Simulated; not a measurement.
## FeSi2 (Linzhiite, P4/mmm): vibrational entropy S against temperature, fitted and tested on a withheld row

System: FeSi2 (Linzhiite, P4/mmm), 1 Fe and 2 Si in the cell. Cell as run: a = 2.676, b = 2.676, c = 5.107 Å, angles 90.0, 90.0, 90.0°, 3 atoms. From the study “Lattice dynamics of FeSi2 (Linzhiite, P4/mmm)”.

Method: DFT PBEsol, scalar-relativistic, plane waves, PAW. Settings shared by all rows: cutoff 420 eV, 20×20×10 k-mesh, 4×4×2 q-mesh, Methfessel-Paxton occupations, smearing width 0.2 eV. This run has no spin polarisation, although Fe can carry a moment. The program's warnings: eigensolver not converged and phonon interpolation lacks quadrupole term. The phonon runs are without spin polarisation, although Fe often carries a moment. A phonon run warned that its eigensolver left some bands unconverged in a pass. These are harmonic frequencies at zero temperature: anharmonic shifts, linewidths and thermal expansion are left out.

Harmonic thermodynamic functions per atom, from the density of states. Interpolated from a 4×4×2 q mesh.

Computed values, one withheld:

```
temperature (K)  vibrational entropy S (J/mol-atom/K)
              0                                  0.00
             50                                  0.39
            100                                  3.11
            200                                 11.65
            300                                 19.34
            400                                 25.56
            500                                 30.66
            600                                 34.94
            700                                     ?
            800                                 41.86
            900                                 44.72
           1000                                 47.30
```

**Question.** What vibrational entropy S should the row at temperature = 700 K hold? Fit a suitable law to the other rows.

**Law.** At high temperature the harmonic entropy is S = 3R [ln(T/θ₀) + 1] + b/T², with kθ₀ the geometric mean of ħω, so S − 3R ln T is a straight line in 1/T² (3R = 24.943 J/(mol K), T in K). Only rows from 300 K up are used. In symbols, S − 3R ln T = c0 + c1 (10⁴/T²), with vibrational entropy S in J/mol-atom/K.

**Fit.** Least squares on 7 rows: the means are 0.0399084 for 10⁴/T² and -124.376 for S − 3R ln T; the sums about the means are Sxx = 0.00797109 and Sxy = 0.163718. So c1 = Sxy/Sxx = 20.539 and c0 = -124.376 − c1 × 0.0399084 = -125.195.

```
temperature (K)    10⁴/T²  S − 3R ln T  computed     fit  computed − fit
            300   0.11111    -122.9317     19.34  19.359          -0.019
            400    0.0625    -123.8875     25.56  25.536           0.024
            500      0.04    -124.3535     30.66  30.640           0.020
            600  0.027778    -124.6212     34.94  34.937           0.003
            800  0.015625    -124.8769     41.86  41.863          -0.003
            900  0.012346    -124.9549     44.72  44.733          -0.013
           1000      0.01    -125.0029     47.30  47.313          -0.013
```

The intercept is 3R (1 − ln θ₀), so θ₀ = exp(1 − c0/3R) = 411 K, or 286 cm⁻¹.

**Prediction.** At temperature = 700 K, 10⁴/T² = 0.020408, the fit gives S − 3R ln T = -124.7758, so the law predicts 38.630 J/mol-atom/K. The computed value is 38.63 J/mol-atom/K, within one unit of its last digit of the prediction. The row lies between fitted rows, so this is an interpolation.

The run (DFPT phonons, PBEsol, FeSi2, 3 atoms, k-mesh 20×20×10, cutoff 420 eV, q-mesh 4×4×2) took 11 min on 4 threads of Arm Neoverse V2, shared host.

[Logs are printed without paths, hosts, clocks, repeated set-up lines and the standing remarks that a program may print on its own settings, such as how far it seeks lower states.]

[Hosts, paths, dates, database ids (printed as entryN), source tags and the programs' standing remarks are cut or masked in the printed files.]
